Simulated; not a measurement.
# Cs2SnBr6 (Fm-3m): a many-body input that goes wrong, and its mend

Aim: the G0W0 gap of Cs2SnBr6 (Fm-3m). The first input has a fault.

Method: G0W0 on LDA, plane waves, PAW.

**1. Set-up**

The structure is cubic, space group Fm-3m (No. 225). Conventional cell: a = 10.827 Å, b = 10.827 Å, c = 10.827 Å, α = 90.00°, β = 90.00°, γ = 90.00°. Cs has 12 Br at 3.83 Å nearest. Nearest to Sn lie 6 Br at 2.61 Å. Nearest to Br lie 1 Sn at 2.61 Å and 4 Cs at 3.83 Å. Farther neighbours and most contacts between anions are not listed.

Geometry: measured lattice cell, ions relaxed with LDA; the structure entry is the Materials Project's. The runs that relaxed it are not among those shown. Spin-orbit coupling is left out unless a step names it. The default PAW set here is soft_2. Its files were made with PBE.

**2. First try**

input.yaml

```yaml
crystal:
  lattice:
    - [0.0, 5.41325, 5.41325]
    - [5.41325, 0.0, 5.41325]
    - [5.41325, 5.41325, 0.0]
  atoms:
    - { symbol: Cs, position: [0.75, 0.75, 0.75] }
    - { symbol: Cs, position: [0.25, 0.25, 0.25] }
    - { symbol: Sn, position: [0.0, 0.0, 0.0] }
    - { symbol: Br, position: [0.2414846498, 0.2414846498, 0.7585153502] }
    - { symbol: Br, position: [0.7585153502, 0.7585153502, 0.2414846498] }
    - { symbol: Br, position: [0.7585153502, 0.2414846498, 0.2414846498] }
    - { symbol: Br, position: [0.2414846498, 0.7585153502, 0.2414846498] }
    - { symbol: Br, position: [0.2414846498, 0.7585153502, 0.7585153502] }
    - { symbol: Br, position: [0.7585153502, 0.2414846498, 0.7585153502] }
kpoints:
  mp_grid: { grid: [2, 2, 2] }
hamiltonian:
  xc: lda
scf:
  occupations: { method: fixed }
gw:
  n_empty_bands: 334
  ecut_chi: 5
  qp_bands: [v3, c3]
  qp_kpoints: band_edges
  screening: { model: contour_deformation }
```

Run with:

```
$ dft run input.yaml --threads 24 --pin off --max-ram 82944MiB --backend cuda --events-out ev --progress --plain --runs-dir out --devices 1 --max-vram 78GiB
```

Numbers of over 12 decimals in the logs are rounded to 6 here.

The log of the run:

```text
GPUs: using 1 of 1 available (devices: 1).
Engine: dft, aarch64-unknown-linux-gnu
Pseudopotentials: kind: paw
Pseudopotential: Cs, paw, valence charge 9, recommended cutoff 420 eV (normal), Cs.paw
Pseudopotential: Sn, paw, valence charge 14, recommended cutoff 420 eV (normal), Sn.paw
Pseudopotential: Br, paw, valence charge 7, recommended cutoff 420 eV (normal), Br.paw
Functional definition: SPW92
  exchange = slater_x
  correlation = pw_c
device memory: the entry about to start is reckoned to put 4.2 GiB on a device that reports 169.6 GiB free (of which the cap on the GPU budget leaves the run 78.0 GiB)
GPU FFT provider: cuFFT
GPU libraries: cuBLAS 13.8.1, cuFFT 12.4.0, cuSOLVER 12.3.2
GPU matrix products: emulated (plane waves: as basis.precision tells), large ones in fixed point in workspaces of 1.00 GiB
Crystal: 9 atoms, lattice volume = 317.252 Å³
Basis set: ecut = 420 eV, 6183 PW (Γ)
Bands: 46, of which v1, the nominal top of the filled ones, is band 37 counted from 1 (36 counted from 0)
Symmetry: 48 space group operations
Space group: Fm-3m (ITA 225), of the structure as read, at distance tolerance 6.8e-5 Å
k-points: 3 of 8
Non-local potential: Cs, projectors of the file, l = 0: 3, l = 1: 2, l = 2: 2, l = 3: 2
Non-local potential: Sn, projectors of the file, l = 0: 2, l = 1: 2, l = 2: 2, l = 3: 2
Non-local potential: Br, projectors of the file, l = 0: 2, l = 1: 2, l = 2: 2
PAW form: soft (Blöchl's): semilocal exchange-correlation on the pseudo side does not see the compensation charge
PAW frozen core: Cs, regenerated for the run's functional, and the local potential with it (the file was generated under x = pbe(κ = 0.804, μ = 0.219515), c = pbe(β = 0.066725))
PAW frozen core: Sn, regenerated for the run's functional, and the local potential with it (the file was generated under x = pbe(κ = 0.804, μ = 0.219515), c = pbe(β = 0.066725))
PAW frozen core: Br, regenerated for the run's functional, and the local potential with it (the file was generated under x = pbe(κ = 0.804, μ = 0.219515), c = pbe(β = 0.066725))
PAW one-centre angular grid: Cs, 194 points (default); XC on 64 Gauss nodes
PAW one-centre angular grid: Sn, 590 points (default); XC on 64 Gauss nodes
PAW one-centre angular grid: Br, 110 points (default); XC on 64 Gauss nodes
Initial density: superposition of atomic densities (neutral atoms: chi_scale 0, normalization atom), corrected by the library's trained network
Initial wavefunctions: pseudopotential atomic-orbital guess
GPU buffer pool allocated for 157464 grid points (all kernels)
GPU transforms: local potential and band sums: pruned to the plane-wave sphere, on 50×54×54
Functional: x = slater, c = lda
SCF iter   1: F=—  HF=-33063.498315 eV  |F-HF|=—  |Δ(HF+E_count)|=         —  Δρ=4.40e-3  dr2=3.60e-2  ethr=1.77e-3  ⟨swp⟩=5.0  Hψ=550  notcnv=0  defer=18
preconditioner: auto → Resta (q_TF=auto, 2.141 Å⁻¹)  ε∞=3.2  [insulator: Δε(μ)=1.169 eV  Ē_g=10.781 eV  n_scr=58 (ndim 8)  ℏωp=16.1 eV  f_vac=0.023  ε∞_Penn≈3.2]
SCF iter   2: F=—  HF=-33063.496059 eV  |F-HF|=—  |Δ(HF+E_count)|=   2.26e-3  Δρ=2.24e-3  dr2=1.08e-2  ethr=4.86e-5  ⟨swp⟩=3.0  Hψ=294  notcnv=0  defer=20
SCF iter   3: F=—  HF=-33063.494063 eV  |F-HF|=—  |Δ(HF+E_count)|=   2.00e-3  Δρ=3.34e-4  dr2=7.81e-4  ethr=1.46e-5  ⟨swp⟩=3.0  Hψ=212  notcnv=0  defer=20
SCF iter   4: F=—  HF=-33063.493924 eV  |F-HF|=—  |Δ(HF+E_count)|=   1.39e-4  Δρ=1.31e-4  dr2=6.86e-5  ethr=1.06e-6  ⟨swp⟩=2.0  Hψ=208  notcnv=0  defer=20
SCF iter   5: F=—  HF=-33063.493922 eV  |F-HF|=—  |Δ(HF+E_count)|=   1.47e-6  Δρ=2.96e-5  dr2=5.54e-6  ethr=9.27e-8  ⟨swp⟩=3.0  Hψ=246  notcnv=0  defer=18
SCF iter   6: F=—  HF=-33063.493923 eV  |F-HF|=—  |Δ(HF+E_count)|=   7.60e-7  Δρ=8.22e-6  dr2=3.43e-7  ethr=7.48e-9  ⟨swp⟩=2.0  Hψ=229  notcnv=0  defer=18
SCF iter   7: F=-33063.493923 eV  HF=-33063.493923 eV  |F-HF|=9.95e-9  |Δ(HF+E_count)|=   1.26e-7  Δρ=2.47e-6  dr2=3.24e-8  ethr=1.35e-10  ⟨swp⟩=17.3  Hψ=882  notcnv=0
SCF 1 converged in 7 iterations: F = -33063.493923 eV  dr2 = 3.24e-8
[...]
device memory: the entry about to start is reckoned to put 5.3 GiB (of the 5.3 GiB reckoned in all, the device holds 0.1 GiB already) on a device that reports 168.5 GiB free (of which the cap on the GPU budget leaves the run 77.9 GiB)
NSCF: frozen V_eff on 3 k-points
[...]
device memory: the entry about to start is reckoned to put 4.9 GiB on a device that reports 167.8 GiB free (of which the cap on the GPU budget leaves the run 78.0 GiB)
NSCF: frozen V_eff on 3 k-points
G₀W₀ screening: q 1/3
[... further progress lines ...]
device memory: the entry about to start is reckoned to put 1.3 GiB on a device that reports 167.3 GiB free (of which the cap on the GPU budget leaves the run 78.0 GiB)
NSCF: frozen V_eff on 1 k-points
device memory: the entry about to start is reckoned to put 1.3 GiB on a device that reports 167.3 GiB free (of which the cap on the GPU budget leaves the run 78.0 GiB)
NSCF: frozen V_eff on 1 k-points
SCF converged after 7 iterations
Free energy (F): -33063.493923 eV
Harris-Foulkes:  -33063.493923 eV  (|F-HF|=9.95e-9)
Internal energy: -33063.493923 eV  (E = F + TS)
E sigma→0 (E₀):  -33063.493923 eV
Fermi energy:    2.652272 eV
--- Per-component energies (eV) ---
  E_band       = -383.817549
  E_kinetic    = 1277.527249
  E_local      = -3611.619086  (includes V_loc(G=0)·N_el)
  E_nonlocal   = 470.177950
  E_hartree    = 1472.226272
  E_xc         = -2290.360074
  E_vxc        = -979.566772  (∫ρ·V_xc dr)
  E_paw        = -26771.756118  (= ΣΔE_a)
  E_vpaw       = -484.789720  (= ΣTr[D̂ρ^β])
  E_aug_tail   = -0.000005  (compensation charges beyond the density's cutoff)
  E_ewald      = -3611.895190
  E_core_change = 2.205079  (= ΣΔE_core)
  E_smearing   = -0.000000  (= −TS)
  E_closure    = 0.000000  (closes the sum)
  Σ components = -33063.493923   (vs F -33063.493923, Δ=0.00e0)
--- Band table (eV) ---
  k-point 0: bands = [... 33 lower, 2.2430, 2.6523, 2.6523, 2.6523, 3.8490, 7.4149, 7.6811, 7.6811, ... 5 higher]
  k-point 1: bands = [... 33 lower, 2.1984, 2.3585, 2.3982, 2.3982, 4.8070, 7.3404, 8.7285, 8.9406, ... 5 higher]
  k-point 2: bands = [... 33 lower, 1.9810, 1.9863, 1.9863, 2.6283, 5.0860, 8.5197, 8.5197, 8.8362, ... 5 higher]
--- G₀W₀: contour deformation, 6 samples at zero and on the imaginary axis and 2 off it, 8 q-points, 334 empty bands' worth ---
  eigenvalues of the whole cell's RPA ε∞ on this k-mesh (on a slab, of 1 + 4πα/V) = 4.6950, 4.6950, 4.6950; static W/v taken at q = 0 is 0.212992
  bands read: the sum over 371 bands ends inside a degenerate multiplet in 1 slot, whose members it reads at an even weight; the widest, k=0: bands 371 to 373 (counted from 1) at 1/3 each
  gw.qp_kpoints: band_edges: 3 of 3 stored k-points solved, in 1 pass; an edge of the gap read off the rows below is read off those points alone
    ik  band        ε_KS         Σx   Σc(E_QP)       V_xc       Z   E_QP_lin       E_QP  E_QP is
     0    35      2.6523   -20.0840     2.7867   -16.4979  0.8266     1.8267     1.8529  root
     0    36      2.6523   -20.0840     2.7867   -16.4979  0.8266     1.8267     1.8529  root
     0    37      2.6523   -20.0840     2.7867   -16.4979  0.8266     1.8267     1.8529  root
     0    38      3.8490   -11.0594    -2.2424   -14.9013  0.8402     5.4549     5.4485  root
     0    39      7.4149    -4.7558    -2.9691    -9.3183  0.8403     9.0203     9.0084  root
     0    40      7.6811    -7.2108    -2.9221   -12.0672  0.8531     9.6589     9.6154  root
     1    35      2.3585   -19.7155     2.8449   -16.0372  0.8239     1.4949     1.5251  root
     1    36      2.3982   -19.8460     2.7107   -16.4087  0.8261     1.6515     1.6717  root
     1    37      2.3982   -19.8460     2.7107   -16.4087  0.8261     1.6515     1.6717  root
     1    38      4.8070   -12.3794    -2.3814   -16.5291  0.8382     6.5828     6.5752  root
     1    39      7.3404    -7.2358    -2.9263   -12.0203  0.8311     9.2090     9.1986  root
     1    40      8.7285    -5.0250    -3.0792    -9.7635  0.8367    10.4050    10.3879  root
     2    35      1.9863   -19.3669     2.8168   -15.7945  0.8211     1.2072     1.2307  root
     2    36      1.9863   -19.3669     2.8168   -15.7945  0.8211     1.2072     1.2307  root
     2    37      2.6283   -20.0037     2.7799   -16.4289  0.8264     1.8075     1.8333  root
     2    38      5.0860   -12.8599    -2.4244   -17.1032  0.8369     6.9172     6.9048  root
     2    39      8.5197    -8.5580    -3.0957   -13.8409  0.8279    10.7228    10.7067  root
     2    40      8.5197    -8.5580    -3.0957   -13.8409  0.8279    10.7228    10.7067  root
```

Run time: 3.2 s. Hardware: 1 × NVIDIA GB200 (shared by 2 runs) with 24 threads of Arm Neoverse V2, shared host; peak memory 1.3 GiB.

**What went wrong?**

The run ended normally, though the input holds a fault or crude settings.

The fault: screening cutoff of a few eV. Such a cutoff keeps only a few plane waves in the dielectric matrix, so local fields and the Coulomb hole are lost.

It printed a gap of 3.60 eV, which is an artefact of the settings.

**3. A better input**

G0W0 replaces the xc potential by the self-energy, built once from these orbitals. Only a window of levels is corrected, while the sums run over the empty bands that the input names.

Edit input.yaml of step 2 so:

```diff
@@ -22,4 +22,4 @@
 gw:
-  n_empty_bands: 334
-  ecut_chi: 5
+  n_empty_bands: 440
+  ecut_chi: 72
   qp_bands: [v3, c3]
```

The log of the run:

```text
GPUs: using 1 of 1 available (devices: 1).
[...]
GPU FFT provider: cuFFT
GPU libraries: cuBLAS 13.8.1, cuFFT 12.4.0, cuSOLVER 12.3.2
[...]
Crystal: 9 atoms, lattice volume = 317.252 Å³
Basis set: ecut = 420 eV, 6183 PW (Γ)
Bands: 46, of which v1, the nominal top of the filled ones, is band 37 counted from 1 (36 counted from 0)
Symmetry: 48 space group operations
[...]
k-points: 3 of 8
[...]
GPU buffer pool allocated for 157464 grid points (all kernels)
[...]
SCF iter   1: F=—  HF=-33063.498315 eV  |F-HF|=—  |Δ(HF+E_count)|=         —  Δρ=4.40e-3  dr2=3.60e-2  ethr=1.77e-3  ⟨swp⟩=5.0  Hψ=550  notcnv=0  defer=18
[...]
SCF iter   7: F=-33063.493923 eV  HF=-33063.493923 eV  |F-HF|=9.95e-9  |Δ(HF+E_count)|=   1.26e-7  Δρ=2.47e-6  dr2=3.24e-8  ethr=1.35e-10  ⟨swp⟩=17.3  Hψ=882  notcnv=0
SCF 1 converged in 7 iterations: F = -33063.493923 eV  dr2 = 3.24e-8
[...]
1    35      2.3585   -19.7155     2.8426   -16.0372  0.7492     1.4855     1.5227  root
     1    36      2.3982   -19.8460     2.6777   -16.4087  0.7504     1.6109     1.6387  root
     1    37      2.3982   -19.8460     2.6777   -16.4087  0.7504     1.6109     1.6387  root
     1    38      4.8070   -12.3794    -3.0468   -16.5291  0.7776     6.0091     5.9098  root ?
     1    39      7.3404    -7.2358    -3.7874   -12.0203  0.7908     8.3895     8.3375  root ?
     1    40      8.7285    -5.0250    -3.7856    -9.7635  0.8076     9.7334     9.6815  root
     2    35      1.9863   -19.3669     2.7784   -15.7945  0.7449     1.1587     1.1924  root
     2    36      1.9863   -19.3669     2.7784   -15.7945  0.7449     1.1587     1.1924  root
     2    37      2.6283   -20.0037     2.7717   -16.4289  0.7525     1.7932     1.8252  root
     2    38      5.0860   -12.8599    -3.1157   -17.1032  0.7752     6.3344     6.2136  root ?
     2    39      8.5197    -8.5580    -4.1609   -13.8409  0.7773     9.7683     9.6416  root ?
     2    40      8.5197    -8.5580    -4.1609   -13.8409  0.7773     9.7683     9.6416  root ?
[key lines of the parts left out:]
SCF converged after 7 iterations
Free energy (F): -33063.493923 eV
Fermi energy:    2.652272 eV
```

Run time: 2.3 s. Hardware: 1 × NVIDIA GB200 (shared by 2 runs) with 24 threads; peak memory 1.5 GiB.

Numbers from this step:

```
bands summed                                 : 477
RPA ε∞ on this mesh (eigenvalues)            : 4.117, 4.117, 4.117
plane waves in the screening matrix          : 459
q-points in the mesh                         : 8
G0W0 gap on the mesh                         : 3.001 eV
k of the valence top                         : 0, 0, 0
k of the conduction bottom                   : 0, 0, 0
starting gap on the mesh                     : 1.197 eV
Z at the valence top                         : 0.7526
Z at the conduction bottom                   : 0.7834
least direct G0W0 gap on the computed points : 3.001 eV
```

The gap on the mesh goes from 1.20 eV to 3.00 eV, a correction of +1.80 eV. The program marks an edge row as in doubt. Between the two edge states, bare exchange in place of the xc potential would open the gap by 7.43 eV, and correlation takes back 5.62 eV.

**4. Outcome**

| Quantity | Value |
| --- | --- |
| first try | converged after 3.2 s |
| better run | G0W0 gap on the mesh 3.00 eV (2×2×2 mesh, 440 empty bands, screening to 72 eV) |

What this shows: The second run differs in: empty bands and screening cutoff (eV). Bands and cutoff are finite, so the gap is not at the basis limit. The miss can reach some tenths of an eV and take either sign; the mesh is an error of its own. The 2×2×2 mesh is coarse for this cell (its supercell is 15 Å along the shortest edge). The RPA ε∞ on it, from the LDA start, is 4.12; such meshes misread the long-range screening, most where the gap is narrow. The many-body steps are scalar-relativistic: spin-orbit coupling is not in them. The program marks a band-edge row as in doubt, so the gap is less sure than its digits.

[Paths, hosts, dates, memory and timing lines, banners, echoed tables and standing remarks are left out of the program output.]

[Logs are printed without paths, hosts, clocks, repeated set-up lines and the standing remarks that a program may print on its own settings, such as how far it seeks lower states.]

[Runs of the session that timed out or met a known fault of the program may be left out.]

[Cells called generated may have been cut or substituted from an entry of the Crystallography Open Database or the Materials Project.]

[Hosts, paths, dates, database ids (printed as entryN), source tags and the programs' standing remarks are cut or masked in the printed files.]
